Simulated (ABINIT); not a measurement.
## LiHF2 (C2/m): G0W0 in ABINIT against the wavefunction cutoff in GW

Wanted: the cheapest wavefunction cutoff in GW that holds the gap of LiHF2 (C2/m).

Main program and level: ABINIT 10.8.3; PBEsol and many-body steps on it, plane waves.

## Step 1: The starting structure

The structure is monoclinic, space group C2/m (No. 12). The conventional cell has a = 5.095 Å, b = 3.070 Å, c = 4.903 Å, α = 90.00°, β = 121.02°, γ = 90.00°. Li has 6 F at 2.00 to 2.04 Å nearest. Nearest to H lie 2 F at 1.14 Å. Nearest to F lie 1 H at 1.14 Å and 3 Li at 2.00 to 2.04 Å. Farther neighbours and most contacts between anions are not listed.

The cell and positions are those that the Materials Project relaxed with its own functionals (PBE, PBE+U or r2SCAN), kept fixed.

## Step 2: Screening, 4×4×2 mesh, 22 bands, screening to 106.1 eV

This step: ABINIT 10.8.3; RPA screening on PBEsol, plane waves, norm-conserving pseudopotentials.

The RPA dielectric matrix is built and inverted for each q.

Input file run.abi:

```
acell 3*1.0 Angstrom
rprim 
  2.547496000000 -1.534899000000 0.000000000000
  2.547496000000 1.534899000000 0.000000000000
  -2.526944000000 -0.000000000000 4.201520000000
ntypat 3
znucl 3 1 9
natom 4
typat 1 2 3 3
xred 
  0.000000000000 0.000000000000 0.000000000000
  0.000000000000 0.000000000000 0.500000000000
  0.209803000000 0.209803000000 0.750702000000
  0.790197000000 0.790197000000 0.249298000000
pp_dirpath "pseudos"
pseudos "Li.upf, H.upf, F.upf"
ecut 36
ngkpt 4 4 2
nshiftk 1
shiftk 0 0 0
kptopt 1
chksymbreak 0
istwfk *1
occopt 1
irdwfk 1
optdriver 3
nband 22
ecuteps 3.9
inclvkb 2
awtr 1
symchi 1
ecutwfn 10.8
indata_prefix "in"
outdata_prefix "out"
tmpdata_prefix "tmp"
```

Command:

```sh
$ OMP_NUM_THREADS=1 mpirun -n 4 abinit run.abi > log
```

Log:

```text
.Version 10.8.3 of ABINIT. v10.8.2 released Aug 2026.

 Symmetries : space group C2/m (# 12); Bravais mC (1-face-center monocl.)
[... echo of the input left out ...]
== DATASET  1 ==================================================================
-   mpi_nproc: 4, omp_nthreads: 1 (-1 if OMP is not activated)

--- !DatasetInfo
iteration_state: {dtset: 1, }
dimensions: {natom: 4, nkpt: 14, mband: 22, nsppol: 1, nspinor: 1, nspden: 1, mpw: 388, }
cutoff_energies: {ecut:  10.8, pawecutdg:  -1.0, }
electrons: {nelect:   1.80000000E+01, charge:   0.00000000E+00, occopt:   1.00000000E+00, tsmear:   1.00000000E-02, }

 SCREENING: Calculation of the susceptibility and dielectric matrices

 Based on a program developped by R.W. Godby, V. Olevano, G. Onida, and L. Reining.
 Incorporated in ABINIT by V. Olevano, G.-M. Rignanese, and M. Torrent.
.Using double precision arithmetic ; gwpc =  8

[... cell and pseudopotentials left out ...]
--------------------------------------------------------------------------------

 ==== K-mesh for the wavefunctions ====
 Number of points in the irreducible wedge :    14
[... list of points left out ...]
 Together with  4 symmetry operations and time-reversal symmetry
 yields    32 points in the full Brillouin Zone.

 ==== Q-mesh for the screening function ====
 Number of points in the irreducible wedge :    14
[... list of points left out ...]
 Together with  4 symmetry operations and time-reversal symmetry
 yields    32 points in the full Brillouin Zone.

 setmesh: FFT mesh size selected  =    12x   12x   20
          total number of points  =         2880

 vcoul_init : cutoff-mode = AUXILIARY_FUNCTION
 q-points for optical limit:   1
     1)      0.000010    0.000020    0.000030

- screening: taking advantage of time-reversal symmetry
- Maximum band index for partially occupied states nbvw = 9
- Remaining bands to be divided among processors   nbcw = 13
- Number of bands treated by each node ~3

 Number of electrons calculated from density =   17.6703; Expected =   18.0000
 average of density, n =  0.079693
 r_s =    1.4416
 omega_plasma =   27.2311 [eV]

 calculating chi0 at frequencies [eV] :
  1    0.000000E+00    0.000000E+00
  2    0.000000E+00    2.723107E+01

--------------------------------------------------------------------------------
  q-point number  1        q = ( 0.000000, 0.000000, 0.000000) [r.l.u.]
--------------------------------------------------------------------------------
[... chi0 elements left out ...]
 For q-point:  0.000010 0.000020 0.000030
  dielectric constant =   2.1123
  dielectric constant without local fields =   2.1931

  Average fulfillment of the sum rule on Im[epsilon] for q-point    1 :     20.35  [%]
[... wings left out ...]
  q-point number  2        q = ( 0.250000, 0.000000, 0.000000) [r.l.u.]
--------------------------------------------------------------------------------
[... chi0 elements left out ...]
  Average fulfillment of the sum rule on Im[epsilon] for q-point    2 :     32.56  [%]

 [... 12 further q-points ...]
```

It took 2.2 s on 4 MPI ranks of Arm Neoverse V2, shared host; peak memory 0.07 GiB; 8.4 s of CPU time.

Numbers from this step:

```yaml
eps_infinity_with_local_fields_on_this_mesh_along_the_program_s_q_direction: 2.112
the_same_without_local_fields: 2.193
plasma_frequency: 27.23 eV
plane_waves_in_the_screening_matrix: 89
```

Local fields lower ε∞ by 4 %. On a Γ-centred mesh this coarse the value itself is usually too large, while a short band sum pulls it down.

## Step 3: 10.8 Ha

This step: G0W0 on PBEsol, plane waves, norm-conserving pseudopotentials.

Changes to run.abi since step 2:

```diff
@@ -25,8 +25,17 @@
 irdwfk 1
-optdriver 3
+optdriver 4
 nband 22
+gwcalctyp 0
+ecutsigx 10.8
+symsigma 1
+nkptgw 2
+kptgw 
+  0.0000000000 0.0000000000 0.5000000000
+  0.0000000000 0.0000000000 0.0000000000
+bdgw 
+  8 11
+  8 11
 ecuteps 3.9
-inclvkb 2
-awtr 1
-symchi 1
+irdscr 1
+ppmodel 1
 ecutwfn 10.8
```

Log:

```text
.Version 10.8.3 of ABINIT. v10.8.2 released Aug 2026.

 Symmetries : space group C2/m (# 12); Bravais mC (1-face-center monocl.)
[... echo of the input left out ...]
== DATASET  1 ==================================================================
-   mpi_nproc: 4, omp_nthreads: 1 (-1 if OMP is not activated)

--- !DatasetInfo
iteration_state: {dtset: 1, }
dimensions: {natom: 4, nkpt: 14, mband: 22, nsppol: 1, nspinor: 1, nspden: 1, mpw: 388, }
cutoff_energies: {ecut:  10.8, pawecutdg:  -1.0, }
electrons: {nelect:   1.80000000E+01, charge:   0.00000000E+00, occopt:   1.00000000E+00, tsmear:   1.00000000E-02, }

 SIGMA: Calculation of the GW corrections

 Based on a program developped by R.W. Godby, V. Olevano, G. Onida, and L. Reining.
 Incorporated in ABINIT by V. Olevano, G.-M. Rignanese, and M. Torrent.
.Using double precision arithmetic ; gwpc =  8

[... cell and pseudopotentials left out ...]
--------------------------------------------------------------------------------

 ==== K-mesh for the wavefunctions ====
 Number of points in the irreducible wedge :    14
[... list of points left out ...]
 Together with  4 symmetry operations and time-reversal symmetry
 yields    32 points in the full Brillouin Zone.

 ==== Q-mesh for screening function ====
 Number of points in the irreducible wedge :    14
[... list of points left out ...]
 Together with  4 symmetry operations and time-reversal symmetry
 yields    32 points in the full Brillouin Zone.

 vcoul_init : cutoff-mode = AUXILIARY_FUNCTION
 q-points for optical limit:   1
     1)      0.000010    0.000020    0.000030
 setmesh: FFT mesh size selected  =    15x   15x   24
          total number of points  =         5400

 Number of electrons calculated from density =   17.6703; Expected =   18.0000
 average of density, n =  0.079693
 r_s =    1.4416
 omega_plasma =   27.2311 [eV]

 === KS Band Gaps ===
  >>>> For spin  1
   Minimum direct gap =   8.5313 [eV], located at k-point      :   0.0000  0.0000  0.0000
   Fundamental gap    =   8.4081 [eV], Top of valence bands at :   0.0000  0.0000  0.5000
                                       Bottom of conduction at :   0.0000  0.0000  0.0000
 SIGMA fundamental parameters:
 PLASMON POLE MODEL  1
 number of plane-waves for SigmaX                  373
 number of plane-waves for SigmaC and W             89
 number of plane-waves for wavefunctions           373
 number of bands                                    22
 number of independent spin polarizations            1
 number of spinorial components                      1
 number of k-points in IBZ                          14
 number of q-points in IBZ                          14
 number of symmetry operations                       4
 number of k-points in BZ                           32
 number of q-points in BZ                           32
 number of frequencies for dSigma/dE                 9
 frequency step for dSigma/dE [eV]                0.25
 number of omega for Sigma on real axis              0
 max omega for Sigma on real axis  [eV]           0.00
 zcut for avoiding poles [eV]                     0.10

 EPSILON^-1 parameters (SCR file):
 dimension of the eps^-1 matrix on file             89
 dimension of the eps^-1 matrix used                89
 number of plane-waves for wavefunctions           373
 number of bands                                    22
 number of q-points in IBZ                          14
 number of frequencies                               2
 number of real frequencies                          1
 number of imag frequencies                          1

 matrix elements of self-energy operator (all in [eV])

 Perturbative Calculation

--- !SelfEnergy_ee
iteration_state: {dtset: 1, }
kpoint     : [   0.000,    0.000,    0.500, ]
spin       : 1
KS_gap     :    9.591
QP_gap     :   13.872
Delta_QP_KS:    4.281
data: !SigmaeeData |
     Band     E0 <VxcDFT>   SigX SigC(E0)      Z dSigC/dE  Sig(E)    E-E0       E
        8  -2.711 -20.821 -27.281   4.252   0.847  -0.180 -22.692  -1.871  -4.583
        9  -2.601 -21.105 -27.570   4.286   0.847  -0.181 -22.950  -1.845  -4.445
       10   6.990 -10.040  -5.061  -2.272   0.900  -0.111  -7.603   2.437   9.427
       11   9.683 -11.256  -5.681  -2.403   0.894  -0.119  -8.421   2.835  12.518

--- !SelfEnergy_ee
iteration_state: {dtset: 1, }
kpoint     : [   0.000,    0.000,    0.000, ]
spin       : 1
KS_gap     :    8.531
QP_gap     :   12.417
Delta_QP_KS:    3.886
data: !SigmaeeData |
     Band     E0 <VxcDFT>   SigX SigC(E0)      Z dSigC/dE  Sig(E)    E-E0       E
        8  -2.809 -20.988 -27.522   4.300   0.846  -0.182 -22.877  -1.889  -4.698
        9  -2.724 -21.521 -27.383   4.013   0.851  -0.175 -23.094  -1.573  -4.297
       10   5.807 -10.403  -5.529  -2.305   0.900  -0.111  -8.090   2.313   8.121
       11  10.146  -8.492  -3.276  -2.470   0.904  -0.106  -6.009   2.483  12.629

== END DATASET(S) ==============================================================
================================================================================

 -outvars: echo values of variables after computation  --------
           etotal      0.0000000000E+00
            nband          22
             nkpt          14
          spgroup          12
 [... the other variables as echoed above ...]

 Calculation completed.
```

It took 1.9 s on 4 MPI ranks; peak memory 0.07 GiB.

This step gave:

| Item | Value |
| --- | --- |
| G0W0 gap on the points computed | 12.42 eV |
| starting gap on the mesh | 8.408 eV |
| k of the valence top | 0, 0, 0 |
| k of the conduction bottom | 0, 0, 0 |
| Z at the valence top | 0.851 |
| Z at the conduction bottom | 0.9 |
| least direct G0W0 gap on the computed points | 12.42 eV |

## Step 4: Screening, 4×4×2 mesh, 22 bands, screening to 106.1 eV

This step: RPA screening on PBEsol, plane waves, norm-conserving pseudopotentials.

Changes to run.abi since step 3:

```diff
@@ -25,18 +25,9 @@
 irdwfk 1
-optdriver 4
+optdriver 3
 nband 22
-gwcalctyp 0
-ecutsigx 10.8
-symsigma 1
-nkptgw 2
-kptgw 
-  0.0000000000 0.0000000000 0.5000000000
-  0.0000000000 0.0000000000 0.0000000000
-bdgw 
-  8 11
-  8 11
 ecuteps 3.9
-irdscr 1
-ppmodel 1
-ecutwfn 10.8
+inclvkb 2
+awtr 1
+symchi 1
+ecutwfn 18
 indata_prefix "in"
```

Log:

```text
.Version 10.8.3 of ABINIT. v10.8.2 released Aug 2026.

 Symmetries : space group C2/m (# 12); Bravais mC (1-face-center monocl.)
[... echo of the input left out ...]
== DATASET  1 ==================================================================
-   mpi_nproc: 4, omp_nthreads: 1 (-1 if OMP is not activated)

--- !DatasetInfo
iteration_state: {dtset: 1, }
dimensions: {natom: 4, nkpt: 14, mband: 22, nsppol: 1, nspinor: 1, nspden: 1, mpw: 828, }
cutoff_energies: {ecut:  18.0, pawecutdg:  -1.0, }
electrons: {nelect:   1.80000000E+01, charge:   0.00000000E+00, occopt:   1.00000000E+00, tsmear:   1.00000000E-02, }

 SCREENING: Calculation of the susceptibility and dielectric matrices

 Based on a program developped by R.W. Godby, V. Olevano, G. Onida, and L. Reining.
 Incorporated in ABINIT by V. Olevano, G.-M. Rignanese, and M. Torrent.
.Using double precision arithmetic ; gwpc =  8

[... cell and pseudopotentials left out ...]
--------------------------------------------------------------------------------

 ==== K-mesh for the wavefunctions ====
 Number of points in the irreducible wedge :    14
[... list of points left out ...]
 Together with  4 symmetry operations and time-reversal symmetry
 yields    32 points in the full Brillouin Zone.

 ==== Q-mesh for the screening function ====
 Number of points in the irreducible wedge :    14
[... list of points left out ...]
 Together with  4 symmetry operations and time-reversal symmetry
 yields    32 points in the full Brillouin Zone.

 setmesh: FFT mesh size selected  =    15x   15x   24
          total number of points  =         5400

 vcoul_init : cutoff-mode = AUXILIARY_FUNCTION
 q-points for optical limit:   1
     1)      0.000010    0.000020    0.000030

- screening: taking advantage of time-reversal symmetry
- Maximum band index for partially occupied states nbvw = 9
- Remaining bands to be divided among processors   nbcw = 13
- Number of bands treated by each node ~3

 Number of electrons calculated from density =   17.9613; Expected =   18.0000
 average of density, n =  0.081005
 r_s =    1.4337
 omega_plasma =   27.4544 [eV]

 calculating chi0 at frequencies [eV] :
  1    0.000000E+00    0.000000E+00
  2    0.000000E+00    2.745436E+01

--------------------------------------------------------------------------------
  q-point number  1        q = ( 0.000000, 0.000000, 0.000000) [r.l.u.]
--------------------------------------------------------------------------------
[... chi0 elements left out ...]
 For q-point:  0.000010 0.000020 0.000030
  dielectric constant =   2.0490
  dielectric constant without local fields =   2.1303

  Average fulfillment of the sum rule on Im[epsilon] for q-point    1 :     20.86  [%]
[... wings left out ...]
  q-point number  2        q = ( 0.250000, 0.000000, 0.000000) [r.l.u.]
--------------------------------------------------------------------------------
[... chi0 elements left out ...]
  Average fulfillment of the sum rule on Im[epsilon] for q-point    2 :     32.82  [%]

 [... 12 further q-points ...]
```

The job ended after 2.7 s (4 MPI ranks; peak memory 0.08 GiB).

This step gave:

```yaml
eps_infinity_with_local_fields_on_this_mesh_along_the_program_s_q_direction: 2.049
the_same_without_local_fields: 2.130
plasma_frequency: 27.45 eV
plane_waves_in_the_screening_matrix: 89
```

## Step 5: 18 Ha

The self-energy is evaluated for the states that the input lists, and the levels follow from it, in one-shot runs by the linearised quasiparticle equation.

This step: G0W0 on PBEsol, plane waves, norm-conserving pseudopotentials.

Changes to run.abi since step 4:

```diff
@@ -25,8 +25,17 @@
 irdwfk 1
-optdriver 3
+optdriver 4
 nband 22
+gwcalctyp 0
+ecutsigx 18
+symsigma 1
+nkptgw 2
+kptgw 
+  0.0000000000 0.0000000000 0.5000000000
+  0.0000000000 0.0000000000 0.0000000000
+bdgw 
+  8 11
+  8 11
 ecuteps 3.9
-inclvkb 2
-awtr 1
-symchi 1
+irdscr 1
+ppmodel 1
 ecutwfn 18
```

Log:

```text
.Version 10.8.3 of ABINIT. v10.8.2 released Aug 2026.

 Symmetries : space group C2/m (# 12); Bravais mC (1-face-center monocl.)
[... echo of the input left out ...]
== DATASET  1 ==================================================================
-   mpi_nproc: 4, omp_nthreads: 1 (-1 if OMP is not activated)

--- !DatasetInfo
iteration_state: {dtset: 1, }
dimensions: {natom: 4, nkpt: 14, mband: 22, nsppol: 1, nspinor: 1, nspden: 1, mpw: 828, }
cutoff_energies: {ecut:  18.0, pawecutdg:  -1.0, }
electrons: {nelect:   1.80000000E+01, charge:   0.00000000E+00, occopt:   1.00000000E+00, tsmear:   1.00000000E-02, }

 SIGMA: Calculation of the GW corrections

 Based on a program developped by R.W. Godby, V. Olevano, G. Onida, and L. Reining.
 Incorporated in ABINIT by V. Olevano, G.-M. Rignanese, and M. Torrent.
.Using double precision arithmetic ; gwpc =  8

[... cell and pseudopotentials left out ...]
--------------------------------------------------------------------------------

 ==== K-mesh for the wavefunctions ====
 Number of points in the irreducible wedge :    14
[... list of points left out ...]
 Together with  4 symmetry operations and time-reversal symmetry
 yields    32 points in the full Brillouin Zone.

 ==== Q-mesh for screening function ====
 Number of points in the irreducible wedge :    14
[... list of points left out ...]
 Together with  4 symmetry operations and time-reversal symmetry
 yields    32 points in the full Brillouin Zone.

 vcoul_init : cutoff-mode = AUXILIARY_FUNCTION
 q-points for optical limit:   1
     1)      0.000010    0.000020    0.000030
 setmesh: FFT mesh size selected  =    20x   20x   32
          total number of points  =        12800

 Number of electrons calculated from density =   17.9613; Expected =   18.0000
[...]
number of omega for Sigma on real axis              0
 max omega for Sigma on real axis  [eV]           0.00
 zcut for avoiding poles [eV]                     0.10

 EPSILON^-1 parameters (SCR file):
 dimension of the eps^-1 matrix on file             89
 dimension of the eps^-1 matrix used                89
 number of plane-waves for wavefunctions           819
 number of bands                                    22
 number of q-points in IBZ                          14
 number of frequencies                               2
 number of real frequencies                          1
 number of imag frequencies                          1

 matrix elements of self-energy operator (all in [eV])

 Perturbative Calculation

--- !SelfEnergy_ee
iteration_state: {dtset: 1, }
kpoint     : [   0.000,    0.000,    0.500, ]
spin       : 1
KS_gap     :    9.591
QP_gap     :   14.182
Delta_QP_KS:    4.591
data: !SigmaeeData |
     Band     E0 <VxcDFT>   SigX SigC(E0)      Z dSigC/dE  Sig(E)    E-E0       E
        8  -2.711 -22.282 -29.893   4.844   0.832  -0.201 -24.585  -2.303  -5.014
        9  -2.601 -22.564 -30.161   4.881   0.832  -0.202 -24.823  -2.259  -4.859
       10   6.990 -10.408  -5.579  -2.233   0.899  -0.113  -8.075   2.332   9.323
[...]
--- !SelfEnergy_ee
iteration_state: {dtset: 1, }
kpoint     : [   0.000,    0.000,    0.000, ]
spin       : 1
KS_gap     :    8.531
QP_gap     :   12.742
Delta_QP_KS:    4.211
data: !SigmaeeData |
     Band     E0 <VxcDFT>   SigX SigC(E0)      Z dSigC/dE  Sig(E)    E-E0       E
[...]
10   5.807 -10.745  -6.027  -2.276   0.900  -0.111  -8.547   2.198   8.005
       11  10.146  -8.587  -3.409  -2.455   0.905  -0.105  -6.123   2.464  12.611

== END DATASET(S) ==============================================================
================================================================================

 -outvars: echo values of variables after computation  --------
           etotal      0.0000000000E+00
            nband          22
             nkpt          14
          spgroup          12
 [... the other variables as echoed above ...]

 Calculation completed.
```

The job ended after 1.9 s (4 MPI ranks; peak memory 0.08 GiB; 7.4 s of CPU time).

Numbers from this step:

| Quantity | Value |
| --- | --- |
| G0W0 gap on the points computed | 12.74 eV |
| starting gap on the mesh | 8.408 eV |
| k of the valence top | 0, 0, 0 |
| k of the conduction bottom | 0, 0, 0 |
| Z at the valence top | 0.836 |
| Z at the conduction bottom | 0.9 |
| least direct G0W0 gap on the computed points | 12.74 eV |

The gap on the mesh goes from 8.41 eV to 12.74 eV, a correction of +4.33 eV.

[end of part 1 of 2]

[Paths, hosts, dates, memory and timing lines, banners, echoed tables and standing remarks are left out of the program output.]

[Logs are printed without paths, hosts, clocks, repeated set-up lines and the standing remarks that a program may print on its own settings, such as how far it seeks lower states.]

[Runs of the session that timed out or met a known fault of the program may be left out.]

[Hosts, paths, dates, database ids (printed as entryN), source tags and the programs' standing remarks are cut or masked in the printed files.]

[G0W0 gaps are taken among the corrected bands and points alone; a level outside them can change the order at an edge.]

[Where the unnamed code stands beside ABINIT at settings called matched, ABINIT's density can come from a denser mesh and the files from another edition; pairs whose starting gaps differed by over 0.03 eV were left out, so agreement reads better than it is.]
